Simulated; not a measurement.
# GdCo2B2: which magnetic order is lowest, part 2 of 2

Does GdCo2B2 prefer parallel or opposed moments?

Plane-wave spin-polarised DFT; first run at PBEsol with U = 6 eV on Gd f; each input names its own settings.

So far, largest site moment (μB): step 2 (run 1 (ferro +++)) 7.03; step 3 (run 2 (ferri ++−)) 7.03; step 4 (run 3 (antiferro q=(1/2,1/2,1/2) +−+−+−)) 7.01; step 5 (order 4, typed as antiferro q=(0,1/2,0) +−+−−+) 7.01.

The database entry behind the starting cell has ideal inner coordinates that were not refined, so it need not match the best structure at ambient conditions.

## (6) Run 5 (antiferro q=(0,1/2,0) +−+−+−)

Level of this step: PBEsol with U = 6 eV on Gd f; plane-wave spin-polarised DFT, collinear, default PAW files, self-consistent single point.

The cell is doubled to 10 atoms to hold this order.

input.yaml reads:

```yaml
crystal:
  lattice:
    - [-1.7865, 1.7865, 4.77]
    - [3.573, -3.573, 9.54]
    - [1.7865, 1.7865, -4.77]
  atoms:
    - { symbol: Gd, position: [0.0, 0.0, 0.0], spin: 7.0 }
    - { symbol: Gd, position: [0.0, 0.5, 0.0], spin: -7.0 }
    - { symbol: Co, position: [0.75, 0.125, 0.5], spin: 2.0 }
    - { symbol: Co, position: [0.75, 0.625, 0.5], spin: -2.0 }
    - { symbol: Co, position: [0.25, 0.375, 0.5], spin: 2.0 }
    - { symbol: Co, position: [0.25, 0.875, 0.5], spin: -2.0 }
    - { symbol: B, position: [0.375, 0.1875, 0.0] }
    - { symbol: B, position: [0.375, 0.6875, 0.0] }
    - { symbol: B, position: [0.625, 0.3125, 0.0] }
    - { symbol: B, position: [0.625, 0.8125, 0.0] }
magnetization:
  spin_polarized: true
kpoints:
  mp_grid: { grid: [14, 7, 14] }
hamiltonian:
  xc: pbesol
  hubbard:
    sites: [{ species: Gd, l: f, u_eff: 6.0 }]
    projectors: ortho-atomic
scf:
  occupations: { method: fermi_dirac, width: 0.1 }
  lower_state_search: "off"
checkpoint:
  write: ground.run
  compress: false
  write_wavefunctions: false
  write_every: 100000
```

Command:

```bash
dft run input.yaml --threads 4 --pin off --max-ram 8192MiB --backend cpu --events-out ev --progress --plain --runs-dir out
```

Numbers of over 12 decimals in the logs are rounded to 6 here.

What it wrote:

```text
[...]
Crystal: 10 atoms, lattice volume = 121.791 Å³
Basis set: ecut = 420 eV, 2343 PW (Γ), FFT grids on a1+a3, a2+2a3, a3
Bands: 83, of which v1, the nominal top of the filled ones, is band 58 counted from 1 (57 counted from 0)
Symmetry: 2 space group operations
[...]
k-points: 372 of 1372 (time reversal used)
[...]
Free energy (F): -39442.762713 eV
[...]
Internal energy: -39442.560014 eV  (E = F + TS)
E sigma→0 (E₀):  -39442.661364 eV
Entropy (-TS):   -0.202699 eV (-20.270 meV/atom)
Fermi energy:    15.270344 eV
[...]
Occupation matrices written to <dir>
[key lines of the parts left out:]
SCF converged after 23 iterations
Magnetization: 0.0000 μB (58.0000 up, 58.0000 down)
```

It took 2.8 min on 4 threads of Intel Xeon at 2.60GHz (Ice Lake), shared host; peak memory 5 GiB.

The run ends antiferromagnetic, with moments up to 7.01 μB; some typed moments fell under 0.15 μB, 1.63 meV an atom above the first run in free energy.

## (7) Run 6 (antiferro q=(1/2,1/2,1/2) +−+−−+)

The cell is doubled to 10 atoms to hold this order.

input.yaml, the sections that differ from step 6:

```yaml
crystal:
  lattice:
    - [-3.573, 3.573, 9.54]
    - [0.0, 0.0, 9.54]
    - [0.0, 3.573, 0.0]
  atoms:
    - { symbol: Gd, position: [0.0, 0.0, 0.0], spin: 7.0 }
    - { symbol: Gd, position: [0.5, 0.0, 0.0], spin: -7.0 }
    - { symbol: Co, position: [0.0, 0.25, 0.5], spin: 2.0 }
    - { symbol: Co, position: [0.5, 0.25, 0.5], spin: -2.0 }
    - { symbol: Co, position: [0.5, 0.75, 0.5], spin: -2.0 }
    - { symbol: Co, position: [0.0, 0.75, 0.5], spin: 2.0 }
    - { symbol: B, position: [0.0, 0.375, 0.0] }
    - { symbol: B, position: [0.5, 0.375, 0.0] }
    - { symbol: B, position: [0.0, 0.625, 0.0] }
    - { symbol: B, position: [0.5, 0.625, 0.0] }
kpoints:
  mp_grid: { grid: [7, 14, 14] }
# magnetization, hamiltonian, scf, checkpoint: as in step 6
```

What it wrote:

```text
[...]
Crystal: 10 atoms, lattice volume = 121.791 Å³
Basis set: ecut = 420 eV, 2355 PW (Γ), FFT grids on a1−a2−a3, a2, a3
Bands: 83, of which v1, the nominal top of the filled ones, is band 58 counted from 1 (57 counted from 0)
Symmetry: 8 space group operations
[...]
k-points: 256 of 1372
[...]
Starting moments: Σ|m| = 22 μB on 6 of 10 sites
[...]
Free energy (F): -39442.762957 eV
[...]
Internal energy: -39442.558558 eV  (E = F + TS)
E sigma→0 (E₀):  -39442.660757 eV
Entropy (-TS):   -0.204399 eV (-20.440 meV/atom)
Fermi energy:    15.267961 eV
[...]
Occupation matrices written to <dir>
[key lines of the parts left out:]
SCF converged after 20 iterations
Magnetization: 0.0000 μB (58.0000 up, 58.0000 down)
```

It took 67 s on 4 threads; peak memory 3.7 GiB; 4.3 min of CPU time.

The run ends antiferromagnetic, with moments up to 7.01 μB; some typed moments fell under 0.15 μB, 1.61 meV an atom above the first run in free energy.

## (8) Energies of the orders

Lowest of the starts tried; no proof of the ground state; magnetic atoms are those with over 0.25 μB in the lowest state with moments; «order kept» is no where a typed moment turned over or fell under 0.15 μB. Ranking, by row:

```
                     typed order        final state  order kept  energy over the lowest (meV an atom)  energy (meV a magnetic atom)  largest moment (μB)  net moment (μB a cell)  atoms
                       ferro +++      ferromagnetic          no                                     0                             0                7.028                   7.118      5
                       ferri ++-      ferromagnetic          no                                     0                             0                7.028                   7.118      5
antiferro q=(1/2,1/2,1/2) +-+-+-  antiferromagnetic          no                                 1.609                         8.047                7.007                       0     10
antiferro q=(1/2,1/2,1/2) +-+--+  antiferromagnetic          no                                 1.609                         8.047                7.007                       0     10
    antiferro q=(0,1/2,0) +-+--+  antiferromagnetic          no                                 1.634                         8.169                 7.01                       0     10
    antiferro q=(0,1/2,0) +-+-+-  antiferromagnetic          no                                 1.634                         8.169                 7.01                       0     10
```

## (9) What came out

```json
{
  "lowest state found": "ferromagnetic (typed ferro +++)",
  "largest site moment in that state": "7.03 μB",
  "net moment a cell in that state": "7.12 μB",
  "next state": "antiferromagnetic, 8.05 meV a magnetic atom higher"
}
```

In words: Of the runs that finished, the ferromagnetic state from the start «ferro +++» lies lowest, with moments up to 7.03 μB, 8.0 meV a magnetic atom below the next, an antiferromagnetic state.

What this leaves open: Only free energies at a smearing of 0.1 eV are compared; with states at the Fermi level the differences shift at zero width. Only 3 distinct collinear end states were compared; further patterns, canted and longer-period orders are not in the ranking. The cell is a database entry; whether it is the phase that this substance takes at low temperature was not checked, so the results belong to this structure alone. The program's own search for lower states was off in the run that this rests on. The 4f shell is half filled, so it carries no orbital moment to first order.

[Logs and program files are shortened in this print: banners, set-up blocks, solver, clock and traceback lines can be left out without a mark of their own.]

[Logs are printed without paths, hosts, clocks, repeated set-up lines and the standing remarks that a program may print on its own settings, such as how far it seeks lower states.]

[Hosts, paths, dates, database ids (printed as entryN), source tags and the programs' standing remarks are cut or masked in the printed files.]

[Where a cell is said to come from a database of computed structures, the database is the Materials Project.]
